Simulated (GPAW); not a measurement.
# S K ELNES/XANES of HfS2 (P-3m1) from DFT, part 3 of 3

What does one-electron theory with a core hole give for the S K edge of HfS2 (P-3m1)?

GPAW 26.7.0; X-ray absorption from dipole matrix elements to empty bands, plane-wave PAW PBE.

So far. Step 5 (Spectrum with FCH, S atom 2): The hole costs E(hole) − E(ground) = 2476.54 eV, and the lowest empty level of the hole cell on the spectrum's mesh lies at 5.91 eV, which puts the zero at 2482.45 eV. One term is added: -16.94 eV, since the hole is spin-paired here and a spin-polarised one costs that much less in the free atom (computed apart). The photon energy is then 2465.51 eV. The functional and the charged cell's background leave an error of a few eV in such absolute values.

**7. Spectrum with FCH, S atom 2**

A test of how far the result depends on this setting.

Changed against the first core-hole run: broadening from Gaussian full width 0.9 eV up to 4 eV, rising linearly to 3.5 eV at 25 eV to Gaussian full width 0.5 eV up to 4 eV, rising linearly to 1.5 eV at 25 eV.

The input, xas.py:

```python
import numpy as np
from ase import Atoms
from ase.parallel import parprint, paropen
from gpaw import GPAW, PW, FermiDirac, Mixer, MixerDif, setup_paths
from gpaw.test import gen
setup_paths.insert(0, '.')
gen('S', name='fch1s', xcname='PBE', corehole=(1, 0, 1), write_xml=True)
from gpaw.mpi import world
world.barrier()

atoms = Atoms('Hf4S8',
    cell=[[-3.63966418, 0, -6.05556247],
     [3.63966418, 0, -6.05556247],
     [3.63966418, -6.30408328, 0]],
    scaled_positions=[[0, 0, 0],
     [0, 0, 0.5],
     [0.5, 0.5, 0],
     [0.5, 0.5, 0.5],
     [0.71530936, 0.04864269, 0.66666667],
     [0.71530936, 0.04864269, 0.16666667],
     [0.21530936, 0.54864269, 0.66666667],
     [0.21530936, 0.54864269, 0.16666667],
     [0.28469064, 0.95135731, 0.83333333],
     [0.28469064, 0.95135731, 0.33333333],
     [0.78469064, 0.45135731, 0.83333333],
     [0.78469064, 0.45135731, 0.33333333]],
    pbc=True)
atoms.calc = calc = GPAW(legacy_gpaw=True, mode=PW(430), xc='PBE', setups={4: 'fch1s'},
    kpts={'size': (3, 3, 3), 'gamma': True}, occupations=FermiDirac(0.02),
    charge=0, mixer=Mixer(0.1, 5, 50), maxiter=150,
    convergence={'density': 0.0001}, txt='scf.txt')
energy = atoms.get_potential_energy() + calc.get_reference_energy()
ef = calc.get_fermi_level()
out = dict(energy=energy, fermi=ef, forces=atoms.get_forces().tolist())
parprint(f'all-electron energy {energy:.4f} eV, Fermi level {ef:.4f} eV')
ev = np.array([[calc.get_eigenvalues(k, s) for k in range(len(calc.get_ibz_k_points()))] for s in range(calc.get_number_of_spins())])
out['homo'], out['lumo'], out['counts'] = ev[ev < ef].max(), ev[ev > ef].min(), sorted(set((ev < ef).sum((0, 2)).tolist()))
out['filled'] = (ev[:, 0] < ef).sum(1).tolist()

from ase.units import Ha
from gpaw.xas import dipole_matrix_elements
nb = int(calc.get_number_of_electrons() / 2) + 188
top, nb = nb, nb + 8 + nb // 12
nscf = calc.fixed_density(kpts={'size': (3, 3, 3), 'gamma': True}, nbands=nb,
    convergence={'bands': top, 'eigenstates': 1e-5}, maxiter=60, txt='nscf.txt')
cell = atoms.cell.array
ops = [cell.T @ U.T @ np.linalg.inv(cell.T) for U in nscf.wfs.kd.symmetry.op_scc]
filled = [48]  # bands filled in the ground state, by spin
E = np.arange(-6, 34, 0.1)
fwhm = np.interp(E, [4, 25], [0.5, 1.5])
Y, X, zero, highest = 0, 0, 1e9, 1e9
for spin in range(nscf.get_number_of_spins()):
    wfs = nscf.wfs
    A = dipole_matrix_elements(wfs.setups[4])
    eps = np.zeros((wfs.kd.nibzkpts, nb))
    d = np.zeros((3, A.shape[1], wfs.kd.nibzkpts, nb), complex)
    for kpt in wfs.kpt_u:
        if kpt.s == spin and 4 in kpt.P_ani:
            eps[kpt.k] = kpt.eps_n * Ha
            d[:, :, kpt.k] = (kpt.weight * wfs.nspins / 2) ** 0.5 * np.inner(A, kpt.P_ani[4])
    world.sum(eps)
    world.sum(d)
    T = np.einsum('amkn,bmkn->abkn', d, d.conj()).real
    T = sum(np.einsum('ai,ijkn,bj->abkn', R, T, R) for R in ops) / len(ops)
    empty = np.ones_like(eps, bool) & (np.arange(nb) >= filled[spin])
    zero, highest = min(zero, eps[empty].min()), min(highest, eps[:, top - 1].min())
    lines = [(eps, T, empty)] if spin == 0 else lines + [(eps, T, empty)]
for eps, T, empty in lines:
    f = np.einsum('aakn->akn', T).reshape(3, -1)
    x = eps.ravel() - zero
    w = np.interp(x, E, fwhm) / 2.35482
    g = np.exp(-0.5 * ((E[:, None] - x) / w) ** 2) / (w * (2 * np.pi) ** 0.5)
    Y = Y + (f * empty.ravel()) @ g.T
    X = X + (f * ~empty.ravel()) @ g.T
out.update(E=E.round(2).tolist(), xas=Y.tolist(), xes=X.tolist(), zero=zero, valid=highest - zero, nk=len(eps), nb=nb)
for i in range(0, len(E), 10):
    parprint(f'{E[i]:7.2f}', *(f'{v:10.3e}' for v in Y[:, i]))
import json
with paropen('out.json', 'w') as f:
    json.dump(out, f)
```

Command:

```console
$ OMP_NUM_THREADS=1 mpirun -n 4 gpaw python xas.py
```

Numbers of over 12 decimals in the logs are rounded to 6 here.

The log of the run:

```text
Input parameters:
  convergence: {density: 0.0001}
  kpts: {gamma: True,
         size: (3, 3, 3)}
  maxiter: 150
  mixer: {backend: pulay,
          beta: 0.1,
          method: separate,
          nmaxold: 5,
          weight: 50}
  mode: {ecut: 430.0,
         name: pw}
  occupations: {fixmagmom: False,
                name: fermi-dirac,
                width: 0.02}
  setups: {4: fch1s}
  xc: PBE

Initialize ...

[...]
*p    :     0.281008
*d    :     0.000000
--------------------------------

Diagonalizing with gridspacing h=0.050

state   all-electron     PAW
-------------------------------
3s:      -1.143740    -1.144551
3p:      -0.718992    -0.719674
*d:                   -0.150764
*f:                   -0.016520
-------------------------------
all-electron energy -1724010.4711 eV, Fermi level 5.2196 eV
[...]
32.00  4.063e-06  3.903e-06  2.954e-06
  33.00  3.354e-06  3.397e-06  3.115e-06
[key lines of the parts left out:]
Converged after 19 iterations.
Dipole moment: (-0.693172, -0.233985, 0.661012) |e|*Ang
Free energy:    -99.196675
Fermi level: 5.21955
```

Run time: 3.9 min. Hardware: 4 MPI ranks of Intel Xeon Platinum 8259CL at 2.50GHz (Skylake/Cascade Lake), shared host; peak memory 0.38 GiB; 16 min of CPU time.

```tsv
E (eV)	first run	this run
-2.0	0.00	0.00
-1.0	0.00	0.00
0.0	0.18	0.17
1.0	0.85	1.18
2.0	1.00	1.10
3.0	0.47	0.31
4.0	1.98	2.51
5.0	1.14	1.00
6.0	1.17	1.07
7.0	1.16	1.08
8.0	1.05	0.95
9.0	1.49	1.55
10.0	1.45	1.60
11.0	1.03	0.99
12.0	0.71	0.72
13.0	0.62	0.50
14.0	0.76	0.72
15.0	0.88	0.98
16.0	0.91	0.87
17.0	0.92	0.98
18.0	0.93	0.89
19.0	0.94	0.92
20.0	0.95	1.00
21.0	0.91	1.02
22.0	0.81	0.76
23.0	0.75	0.63
24.0	0.76	0.76
25.0	0.80	0.90
26.0	0.83	0.83
27.0	0.84	0.87
28.0	0.86	0.85
29.0	0.93	0.75
30.0	1.09	1.01
31.0	1.27	1.43
32.0	1.39	1.55
```

Against the first run the r.m.s. difference is 15 %. The highest intensity below 16 eV goes from 4.1 eV (2.04) to 4.1 eV (2.65).

The photon energy of the zero moves by +0.00 eV.

**8. What the core hole does**

Both curves are counted from their own zero, so only the shift of weight within the empty states shows.

```tsv
E (eV)	no hole	FCH
-2.0	0.00	0.00
-1.0	0.00	0.00
0.0	0.24	0.18
1.0	0.82	0.85
2.0	0.93	1.00
3.0	0.55	0.47
4.0	1.02	1.98
5.0	1.15	1.14
6.0	1.15	1.17
7.0	1.31	1.16
8.0	1.17	1.05
9.0	1.44	1.49
10.0	1.55	1.45
11.0	1.30	1.03
12.0	0.92	0.71
13.0	0.69	0.62
14.0	0.73	0.76
15.0	0.90	0.88
16.0	0.93	0.91
17.0	0.92	0.92
18.0	0.91	0.93
19.0	0.92	0.94
20.0	0.93	0.95
21.0	0.89	0.91
22.0	0.80	0.81
23.0	0.71	0.75
24.0	0.68	0.76
25.0	0.71	0.80
26.0	0.75	0.83
27.0	0.76	0.84
28.0	0.74	0.86
29.0	0.74	0.93
30.0	0.81	1.09
31.0	0.95	1.27
32.0	1.09	1.39
```

With each curve scaled to its own mean, the area from −2 to 6 eV with the hole is 6.0 against 5.2, and the centre of weight from −1 to 20 eV moves by -0.2 eV: the hole pulls the absorber's empty states down.

**9. Results**

```
absorber and edge                               : S K, atom 2 of the ground-state input (counted from 1)
surroundings                                    : 3 Hf at 2.54 Å (pyramidal, site symmetry 3m)
highest intensity below 16 eV                   : 4.1 eV above the zero, height 2.04
photon energy of the zero, with the added terms : 2465.5 eV (raw 2482.5 eV; uncertain by a few eV)
```

The S K edge of atom 2, with 3 Hf at 2.54 Å (pyramidal, site symmetry 3m), has its highest intensity of the first 16 eV at 4.1 eV above the zero, near 2470 eV in photon energy (uncertain by a few eV), 2.0 times the mean level of the first 20 eV (Gaussian full width 0.9 eV up to 4 eV, rising linearly to 3.5 eV at 25 eV). With each curve scaled to its own mean, the area from −2 to 6 eV with the hole is 6.0 against 5.2, and the centre of weight from −1 to 20 eV moves by -0.2 eV: the hole pulls the absorber's empty states down. Changing the core hole to XCH alters the shape by 4 % r.m.s., so the result is insensitive to this choice. Changing the broadening from Gaussian full width 0.9 eV up to 4 eV, rising linearly to 3.5 eV at 25 eV to Gaussian full width 0.5 eV up to 4 eV, rising linearly to 1.5 eV at 25 eV alters the shape by 15 % r.m.s., a modest effect on the whole. At the S K edge of atom 2 polarisation matters most near 4.0 eV, where the curves differ by 1.3 on this scale. The mesh is coarse (0.37 Å⁻¹ between points), so small maxima may be mesh ripples. The structure is a computed Materials Project entry and may be a hypothetical form.

[Banner, clock and machine lines of the logs are left out without a mark of their own.]

[Logs are printed without paths, hosts, clocks, repeated set-up lines and the standing remarks that a program may print on its own settings, such as how far it seeks lower states.]

[Hosts, paths, dates, database ids (printed as entryN), source tags and the programs' standing remarks are cut or masked in the printed files.]

[Lists of maxima count a maximum above −3 eV only where it reaches 4 % of the highest in the window and stands out from its surroundings by 2 % of it (1.5 % where it reaches 55 %); shoulders and weaker maxima are passed over, and of the rest the first, up to two pre-edge ones and the few strongest are named.]
